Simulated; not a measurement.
## Collinear magnetic orders of Fe2Si

A self-consistent run ends on one state, which hangs on the start. Several orders of Fe2Si are therefore started and their energies compared.

Program: an electronic-structure code. Level of theory: PBEsol; plane-wave spin-polarised DFT, collinear, default PAW files, self-consistent single point. Results are calculated unless marked as measured.

**1. Set-up**

It takes space group P-3m1 (No. 164, trigonal). Conventional cell: a = 4.052 Å, b = 4.052 Å, c = 5.085 Å, α = 90.00°, β = 90.00°, γ = 120.00°. Nearest to Fe lie 8 Fe at 2.54 to 2.59 Å and 6 Si at 2.74 Å. Nearest to Fe lie 8 Fe at 2.54 to 2.74 Å and 6 Si at 2.59 Å. Nearest to Fe lie 5 Si at 2.36 to 2.54 Å and 6 Fe at 2.59 to 2.74 Å. Si has 11 Fe at 2.36 to 2.74 Å nearest. Farther neighbours are not listed.

**2. Order 1, typed as ferro ++++**

The first start has every moment pointing the same way.

Input file input.yaml:

```yaml
crystal:
  lattice:
    - [4.052, 0.0, 0.0]
    - [-2.026, 3.5091349361, 0.0]
    - [0.0, 0.0, 5.085]
  atoms:
    - { symbol: Fe, position: [0.0, 0.0, 0.0], spin: 2.8 }
    - { symbol: Fe, position: [0.0, 0.0, 0.5], spin: 2.8 }
    - { symbol: Fe, position: [0.3333333333, 0.6666666667, 0.78], spin: 2.8 }
    - { symbol: Fe, position: [0.6666666667, 0.3333333333, 0.22], spin: 2.8 }
    - { symbol: Si, position: [0.3333333333, 0.6666666667, 0.28] }
    - { symbol: Si, position: [0.6666666667, 0.3333333333, 0.72] }
magnetization:
  spin_polarized: true
kpoints:
  mp_grid: { grid: [10, 10, 8] }
hamiltonian:
  xc: pbesol
scf:
  occupations: { method: fermi_dirac, width: 0.05 }
  lower_state_search: "off"
checkpoint:
  write: ground.run
  compress: false
  write_wavefunctions: false
  write_every: 100000
```

On the command line:

```console
> dft run input.yaml --threads 4 --pin off --max-ram 8192MiB --backend cpu --events-out ev --progress --plain --runs-dir out
```

Numbers of over 12 decimals in the logs are rounded to 6 here.

What it wrote:

```text
Engine: dft, x86_64-unknown-linux-gnu
Pseudopotentials: kind: paw
Pseudopotential: Fe, paw, valence charge 16, recommended cutoff 420 eV (normal), Fe.paw
Pseudopotential: Si, paw, valence charge 4, recommended cutoff 420 eV (normal), Si.paw
Functional definition: PBEsol
  exchange = pbesol_x
  correlation = pbesol_c
Crystal: 6 atoms, lattice volume = 72.304 Å³
Basis set: ecut = 420 eV, 1397 PW (Γ)
Bands: 50, of which v1, the nominal top of the filled ones, is band 36 counted from 1 (35 counted from 0)
Symmetry: 12 space group operations
Space group: P-3m1 (ITA 164), of the structure as read, at distance tolerance 4.2e-5 Å
Magnetic group: BNS 164.85 (UNI 1315), of the structure as read, at distance tolerance 4.2e-5 Å
k-points: 94 of 800
Non-local potential: Fe, projectors of the file, l = 0: 3, l = 1: 2, l = 2: 3, l = 3: 1
Non-local potential: Si, projectors of the file, l = 0: 2, l = 1: 2, l = 2: 2
PAW form: soft (Blöchl's): semilocal exchange-correlation on the pseudo side does not see the compensation charge
PAW frozen core: Fe, regenerated for the run's functional, and the local potential with it (the file was generated under x = pbe(κ = 0.804, μ = 0.219515), c = pbe(β = 0.066725))
PAW frozen core: Si, regenerated for the run's functional, and the local potential with it (the file was generated under x = pbe(κ = 0.804, μ = 0.219515), c = pbe(β = 0.066725))
PAW one-centre angular grid: Fe, 590 points (default); XC on 64 Gauss nodes
PAW one-centre angular grid: Si, 110 points (default); XC on 64 Gauss nodes
Initial density: superposition of atomic densities (chi_scale 0.1, normalization cell)
Starting moments: Σ|m| = 11.2 μB on 4 of 6 sites
Initial wavefunctions: pseudopotential atomic-orbital guess
Functional: x = pbesol(κ = 0.804, μ = 0.123457), c = pbesol(β = 0.046)
SCF iter   1: F=—  HF=-19039.801805 eV  |F-HF|=—  |Δ(HF+E_count)|=         —  Δρ=6.78e-2 (↑5.26e-2 ↓6.78e-2)  dr2=2.89e0  dr2_m=1.80e0  M=8.392 μB ∫|m|=8.879 μB  β_m=0.30  ethr=3.10e-3  ⟨swp⟩=6.4  Hψ=34039  notcnv=0  defer=7
preconditioner: auto → Kerker (q_TF=auto, 2.726 Å⁻¹)  [metal: Δε(μ)=0.002 eV  Ē_g=7.304 eV  σ=0.050 eV  W_gap=0.01  n_scr=22 (ndim 8)  ℏωp=27.6 eV  f_vac=0.000  D(μ)=5.35/eV (n_scr^D=58)]
spin=Collinear: Kerker preconditioning applied to the charge; magnetization (m = ρ↑ − ρ↓) channel mixes plain (no charge-response kernel on spin).
SCF iter   2: F=—  HF=-19040.118682 eV  |F-HF|=—  |Δ(HF+E_count)|=   3.17e-1  Δρ=5.50e-2 (↑5.50e-2 ↓5.20e-2)  dr2=5.18e0  dr2_m=7.07e-1  M=8.396 μB ∫|m|=8.869 μB  β_m=0.30  ethr=3.10e-3  ⟨swp⟩=2.2  Hψ=13366  notcnv=0  defer=724
SCF iter   3: F=—  HF=-19040.088367 eV  |F-HF|=—  |Δ(HF+E_count)|=   3.03e-2  Δρ=4.53e-2 (↑3.62e-2 ↓4.53e-2)  dr2=1.47e0  dr2_m=7.95e-1  M=8.057 μB ∫|m|=8.653 μB  β_m=0.30  ethr=3.10e-3  ⟨swp⟩=2.1  Hψ=11306  notcnv=0  defer=724
SCF iter   4: F=—  HF=-19039.997768 eV  |F-HF|=—  |Δ(HF+E_count)|=   9.06e-2  Δρ=4.15e-2 (↑2.54e-2 ↓4.15e-2)  dr2=1.68e0  dr2_m=4.43e-1  M=7.972 μB ∫|m|=8.609 μB  β_m=0.30  ethr=2.04e-3  ⟨swp⟩=2.0  Hψ=12781  notcnv=0  defer=732
SCF iter   5: F=—  HF=-19039.999290 eV  |F-HF|=—  |Δ(HF+E_count)|=   1.52e-3  Δρ=1.93e-2 (↑1.93e-2 ↓1.83e-2)  dr2=5.19e-2  dr2_m=2.15e-1  M=7.902 μB ∫|m|=8.553 μB  β_m=0.30  ethr=2.04e-3  ⟨swp⟩=2.0  Hψ=10558  notcnv=0  defer=731
SCF iter   6: F=—  HF=-19040.031676 eV  |F-HF|=—  |Δ(HF+E_count)|=   3.24e-2  Δρ=1.77e-2 (↑1.58e-2 ↓1.77e-2)  dr2=9.18e-3  dr2_m=1.82e-1  M=7.781 μB ∫|m|=8.458 μB  β_m=0.30  ethr=7.20e-5  ⟨swp⟩=1.8  Hψ=10341  notcnv=0  defer=729
SCF iter   7: F=—  HF=-19040.053609 eV  |F-HF|=—  |Δ(HF+E_count)|=   2.19e-2  Δρ=1.49e-2 (↑1.49e-2 ↓1.26e-2)  dr2=9.01e-3  dr2_m=1.23e-1  M=7.708 μB ∫|m|=8.395 μB  β_m=0.30  ethr=1.27e-5  ⟨swp⟩=2.0  Hψ=14181  notcnv=0  defer=729
SCF iter   8: F=—  HF=-19040.070492 eV  |F-HF|=—  |Δ(HF+E_count)|=   1.69e-2  Δρ=1.38e-2 (↑1.18e-2 ↓1.38e-2)  dr2=8.95e-3  dr2_m=1.07e-1  M=7.617 μB ∫|m|=8.319 μB  β_m=0.30  ethr=1.25e-5  ⟨swp⟩=1.6  Hψ=10804  notcnv=0  defer=729
SCF iter   9: F=—  HF=-19040.082481 eV  |F-HF|=—  |Δ(HF+E_count)|=   1.20e-2  Δρ=1.17e-2 (↑1.04e-2 ↓1.17e-2)  dr2=5.89e-3  dr2_m=8.00e-2  M=7.549 μB ∫|m|=8.256 μB  β_m=0.30  ethr=1.24e-5  ⟨swp⟩=1.1  Hψ=8821  notcnv=0  defer=729
SCF iter  10: F=—  HF=-19040.091118 eV  |F-HF|=—  |Δ(HF+E_count)|=   8.64e-3  Δρ=1.08e-2 (↑8.87e-3 ↓1.08e-2)  dr2=1.00e-2  dr2_m=6.32e-2  M=7.485 μB ∫|m|=8.196 μB  β_m=0.30  ethr=8.19e-6  ⟨swp⟩=1.0  Hψ=8824  notcnv=0  defer=729
[...]
spin-set hold released at iteration 12 (site moments contracting): the magnetisation degrees of freedom join the quasi-Newton model from the next iteration; the mixer history was flushed
[...]
SCF iter  14: F=—  HF=-19040.118230 eV  |F-HF|=—  |Δ(HF+E_count)|=   1.44e-2  Δρ=1.40e-2 (↑5.45e-3 ↓1.40e-2)  dr2=1.98e-1  dr2_m=3.33e-2  M=7.239 μB ∫|m|=7.951 μB  β_m=0.26  ethr=4.99e-6  ⟨swp⟩=2.0  Hψ=17033  notcnv=0  defer=720  recentre
SCF iter  15: F=—  HF=-19040.113702 eV  |F-HF|=—  |Δ(HF+E_count)|=   4.53e-3  Δρ=8.55e-3 (↑5.52e-3 ↓8.55e-3)  dr2=7.89e-2  dr2_m=1.87e-2  M=7.235 μB ∫|m|=7.937 μB  β_m=0.16  ethr=4.99e-6  ⟨swp⟩=2.0  Hψ=17572  notcnv=0  defer=720
SCF iter  16: F=—  HF=-19040.114245 eV  |F-HF|=—  |Δ(HF+E_count)|=   5.43e-4  Δρ=3.45e-3 (↑3.45e-3 ↓2.95e-3)  dr2=3.74e-4  dr2_m=6.60e-3  M=7.144 μB ∫|m|=7.840 μB  β_m=0.54  ethr=4.99e-6  ⟨swp⟩=2.5  Hψ=16929  notcnv=0  defer=720
SCF iter  17: F=—  HF=-19040.117234 eV  |F-HF|=—  |Δ(HF+E_count)|=   2.99e-3  Δρ=8.32e-4 (↑6.94e-4 ↓8.32e-4)  dr2=1.89e-4  dr2_m=3.18e-4  M=6.955 μB ∫|m|=7.631 μB  β_m=0.77  ethr=5.20e-7  ⟨swp⟩=2.7  Hψ=17081  notcnv=0  defer=720
SCF iter  18: F=—  HF=-19040.117656 eV  |F-HF|=—  |Δ(HF+E_count)|=   4.22e-4  Δρ=5.78e-4 (↑3.09e-4 ↓5.78e-4)  dr2=4.26e-4  dr2_m=3.11e-5  M=6.924 μB ∫|m|=7.584 μB  β_m=0.72  ethr=2.63e-7  ⟨swp⟩=2.3  Hψ=15643  notcnv=0  defer=712
SCF iter  19: F=—  HF=-19040.117632 eV  |F-HF|=—  |Δ(HF+E_count)|=   2.39e-5  Δρ=2.49e-4 (↑2.13e-4 ↓2.49e-4)  dr2=9.34e-5  dr2_m=8.48e-6  M=6.925 μB ∫|m|=7.585 μB  β_m=0.61  ethr=2.63e-7  ⟨swp⟩=2.7  Hψ=16510  notcnv=0  defer=712
SCF iter  20: F=—  HF=-19040.117620 eV  |F-HF|=—  |Δ(HF+E_count)|=   1.20e-5  Δρ=5.46e-5 (↑5.46e-5 ↓4.20e-5)  dr2=1.54e-6  dr2_m=9.03e-7  M=6.928 μB ∫|m|=7.588 μB  β_m=0.81  ethr=1.30e-7  ⟨swp⟩=2.0  Hψ=11472  notcnv=0  defer=712
SCF iter  21: F=—  HF=-19040.117621 eV  |F-HF|=—  |Δ(HF+E_count)|=   7.67e-7  Δρ=5.07e-5 (↑2.28e-5 ↓5.07e-5)  dr2=3.94e-6  dr2_m=2.24e-7  M=6.927 μB ∫|m|=7.587 μB  β_m=0.81  ethr=2.14e-9  ⟨swp⟩=2.0  Hψ=12978  notcnv=0  defer=712
SCF iter  22: F=—  HF=-19040.117621 eV  |F-HF|=—  |Δ(HF+E_count)|=   1.38e-7  Δρ=1.95e-5 (↑3.94e-6 ↓1.95e-5)  dr2=4.16e-7  dr2_m=4.74e-8  M=6.926 μB ∫|m|=7.586 μB  β_m=0.90  ethr=2.14e-9  ⟨swp⟩=1.2  Hψ=8874  notcnv=0  defer=712
SCF iter  23: F=-19040.117621 eV  HF=-19040.117621 eV  |F-HF|=8.30e-9  |Δ(HF+E_count)|=   6.92e-9  Δρ=4.88e-6 (↑2.11e-6 ↓4.88e-6)  dr2=1.01e-8  dr2_m=6.51e-9  M=6.926 μB ∫|m|=7.586 μB  ethr=1.39e-10  ⟨swp⟩=1.0  Hψ=18845  notcnv=0
SCF 1 converged in 23 iterations: F = -19040.117621 eV  dr2 = 1.01e-8
  greatest PAW one-centre occupation: 1.002 electrons in one spin orbital (limit 2), on the Fe atom at site 0 (counted from 0), in its partial waves of l = 1
SCF converged after 23 iterations
Magnetization: 6.9263 μB (39.4632 up, 32.5368 down)
Absolute magnetization: 7.5863 μB (∫|ρ↑−ρ↓|, with the PAW one-centre terms)
Spin contamination: 0.1381 ħ² per cell (⟨S²⟩ above its minimum at these occupations)
Per-site moments (μB) at R_I (Å): [(2.559998, 1.048781), (1.829445, 1.048781), (1.370256, 0.973184), (1.370256, 0.973184), (-0.068704, 0.973184), (-0.068704, 0.973184)]
Free energy (F): -19040.117621 eV
Harris-Foulkes:  -19040.117621 eV  (|F-HF|=8.30e-9)
Internal energy: -19040.073248 eV  (E = F + TS)
E sigma→0 (E₀):  -19040.095434 eV
Entropy (-TS):   -0.044373 eV (-7.395 meV/atom)
Fermi energy:    15.975743 eV
--- Per-component energies (eV) ---
  E_band       = -938.919365
  E_kinetic    = 1491.661646
  E_local      = -10095.803387  (includes V_loc(G=0)·N_el)
  E_nonlocal   = 927.895676
  E_hartree    = 4317.553254
  E_xc         = -579.985595
  E_vxc        = -702.310956  (∫ρ·V_xc dr)
  E_paw        = -6337.727680  (= ΣΔE_a)
  E_vpaw       = -1195.474344  (= ΣTr[D̂ρ^β])
  E_aug_tail   = 0.003302  (compensation charges beyond the density's cutoff)
  E_ewald      = -8764.450393
  E_core_change = 0.779928  (= ΣΔE_core)
  E_smearing   = -0.044373  (= −TS)
  E_closure    = 0.000000  (closes the sum)
  Σ components = -19040.117621   (vs F -19040.117621, Δ=0.00e0)
```

Run time: 9.3 s. Hardware: 4 threads of Intel Xeon Platinum 8559C (Emerald Rapids), shared host; peak memory 0.78 GiB; 35 s of CPU time.

In the SCF lines HF is the Harris–Foulkes energy and dr2 the Hartree energy of the density residual, in eV; the loop may stop once dr2 is under the threshold and the program's other checks hold. Hψ counts applications of the Hamiltonian.

Site moment by atom:

```csv
atom,site moment (μB)
Fe1,2.56
Fe2,1.83
Fe3,1.37
Fe4,1.37
Si5,-0.07
Si6,-0.07
```

The run ends ferromagnetic, with moments up to 2.56 μB.

**3. Start 2: antiferro +−+−**

Now an order with opposed moments, at the same cutoff and smearing.

input.yaml, the sections that differ from step 2:

```yaml
crystal:
  lattice:
    - [4.052, 0.0, 0.0]
    - [-2.026, 3.5091349361, 0.0]
    - [0.0, 0.0, 5.085]
  atoms:
    - { symbol: Fe, position: [0.0, 0.0, 0.0], spin: 2.8 }
    - { symbol: Fe, position: [0.0, 0.0, 0.5], spin: -2.8 }
    - { symbol: Fe, position: [0.3333333333, 0.6666666667, 0.78], spin: 2.8 }
    - { symbol: Fe, position: [0.6666666667, 0.3333333333, 0.22], spin: -2.8 }
    - { symbol: Si, position: [0.3333333333, 0.6666666667, 0.28] }
    - { symbol: Si, position: [0.6666666667, 0.3333333333, 0.72] }
# magnetization, kpoints, hamiltonian, scf, checkpoint: as in step 2
```

What it wrote:

```text
[...]
Crystal: 6 atoms, lattice volume = 72.304 Å³
Basis set: ecut = 420 eV, 1397 PW (Γ)
Bands: 50, of which v1, the nominal top of the filled ones, is band 36 counted from 1 (35 counted from 0)
Symmetry: 6 space group operations
[...]
k-points: 94 of 800 (time reversal used)
[...]
Starting moments: Σ|m| = 11.2 μB on 4 of 6 sites
Starting magnetic order: compensated ferrimagnet; no operation exchanges its spin sublattices
[...]
SCF iter   1: F=—  HF=-19039.335382 eV  |F-HF|=—  |Δ(HF+E_count)|=         —  Δρ=6.86e-2 (↑6.17e-2 ↓6.86e-2)  dr2=3.43e0  dr2_m=2.07e0  M=0.221 μB ∫|m|=8.562 μB  β_m=0.30  ethr=3.10e-3  ⟨swp⟩=5.7  Hψ=33624  notcnv=0  defer=37
[...]
SCF iter  16: F=—  HF=-19039.625078 eV  |F-HF|=—  |Δ(HF+E_count)|=   5.80e-3  Δρ=1.07e-2 (↑1.07e-2 ↓1.04e-2)  dr2=6.46e-2  dr2_m=6.21e-2  M=1.074 μB ∫|m|=6.881 μB  β_m=0.30  ethr=7.29e-6  ⟨swp⟩=1.0  Hψ=8798  notcnv=0  defer=644
[...]
spin-set hold released at iteration 16 (site moments' squared step at or under half its running peak, from the soft ceiling on): the magnetisation degrees of freedom join the quasi-Newton model from the next iteration; the mixer history was flushed
SCF iter  17: F=—  HF=-19039.635203 eV  |F-HF|=—  |Δ(HF+E_count)|=   1.01e-2  Δρ=1.24e-2 (↑8.54e-3 ↓1.24e-2)  dr2=1.90e-1  dr2_m=3.26e-2  M=0.975 μB ∫|m|=6.810 μB  β_m=0.31  ethr=7.29e-6  ⟨swp⟩=2.0  Hψ=17414  notcnv=0  defer=644
[...]
SCF iter  82: F=—  HF=-19039.635884 eV  |F-HF|=—  |Δ(HF+E_count)|=   2.28e-2  Δρ=1.00e-2 (↑8.80e-3 ↓1.00e-2)  dr2=1.22e-1  dr2_m=3.65e-2  M=1.055 μB ∫|m|=6.475 μB  ethr=8.84e-7  ⟨swp⟩=1.0  Hψ=30632  notcnv=0
[...]
iteration 82: the SCF's residuals had fallen too slowly under its mixing. It goes on by minimising its free energy, and can end on another state than longer mixing would; under `scf.algorithm: density_mixing` no SCF does so, but by `scf.convergence.dm_fallback`
SCF iter  83: F=—  HF=-19039.694868 eV  |F-HF|=—  |Δ(HF+E_count)|=   5.90e-2  Δρ=9.76e-3 (↑9.76e-3 ↓9.04e-3)  dr2=9.26e-2  dr2_m=3.95e-2  M=2.416 μB ∫|m|=5.318 μB  ethr=8.84e-7  ⟨swp⟩=5.6  Hψ=68591  notcnv=0
[...]
SCF iter  91: F=-19040.117621 eV  HF=-19040.117621 eV  |F-HF|=1.11e-8  |Δ(HF+E_count)|=  1.02e-10  Δρ=4.34e-6 (↑4.34e-6 ↓2.11e-6)  dr2=1.26e-8  dr2_m=5.84e-9  M=6.926 μB ∫|m|=7.586 μB  ethr=1.74e-11  ⟨swp⟩=1.0  Hψ=26164  notcnv=0
WARN: the starting moments were not kept: 2 of 4 ended reversed and 2 kept their direction, counting a site from 0.1 of the cell's largest site moment. The largest reversed, site 1 (counted from 0, in the order of the report's site_moments_mub), started with -2.8 μB and closes at +1.8e0 μB in its sphere. The starting moments cancel, and the net magnetisation is 7.0e0 μB in size, over 0.1 of its absolute magnetisation [...]
SCF 1 converged in 91 iterations: F = -19040.117621 eV  dr2 = 1.26e-8
[...]
SCF converged after 91 iterations
Magnetization: 6.9265 μB (39.4632 up, 32.5368 down)
Absolute magnetization: 7.5864 μB (∫|ρ↑−ρ↓|, with the PAW one-centre terms)
[...]
Per-site moments (μB) at R_I (Å): [(2.559988, 1.048781), (1.829440, 1.048781), (1.370299, 0.973184), (1.370363, 0.973184), (-0.068708, 0.973184), (-0.068707, 0.973184)]
Free energy (F): -19040.117621 eV
[...]
Internal energy: -19040.073248 eV  (E = F + TS)
E sigma→0 (E₀):  -19040.095434 eV
Entropy (-TS):   -0.044373 eV (-7.395 meV/atom)
Fermi energy:    15.975756 eV
[...]
--- Band table (eV; the first three rows and the last of 188) ---
  k-point 0 ↑: bands = [... 32 lower, 14.5500, 14.7108, 14.7108, 15.2115, 15.4670, 15.4670, 16.1313, 18.1896, ... 10 higher]
  k-point 1 ↑: bands = [... 32 lower, 14.4730, 14.7413, 14.7413, 15.1236, 15.4453, 15.4453, 16.4048, 18.1050, ... 10 higher]
  k-point 2 ↑: bands = [... 32 lower, 14.4794, 14.8068, 14.8068, 14.8800, 15.3879, 15.3879, 17.0955, 17.9786, ... 10 higher]
  k-point 93 ↓: bands = [... 32 lower, 15.9365, 16.1031, 16.4548, 16.5358, 16.5842, 16.5883, 16.7709, 17.0392, ... 10 higher]
```

Elapsed: 2.3 min, on 4 threads; peak memory 2.1 GiB; 8.8 min of CPU time.

Site moment by atom:

```csv
atom,site moment (μB)
Fe1,2.56
Fe2,1.83
Fe3,1.37
Fe4,1.37
Si5,-0.07
Si6,-0.07
```

The run ends ferromagnetic, with moments up to 2.56 μB; some typed moments turned over.

[end of part 1 of 2]

[Logs and program files are shortened in this print: banners, set-up blocks, solver, clock and traceback lines can be left out without a mark of their own.]

[Logs are printed without paths, hosts, clocks, repeated set-up lines and the standing remarks that a program may print on its own settings, such as how far it seeks lower states.]

[Hosts, paths, dates, database ids (printed as entryN), source tags and the programs' standing remarks are cut or masked in the printed files.]

[Where a cell is said to come from a database of computed structures, the database is the Materials Project.]
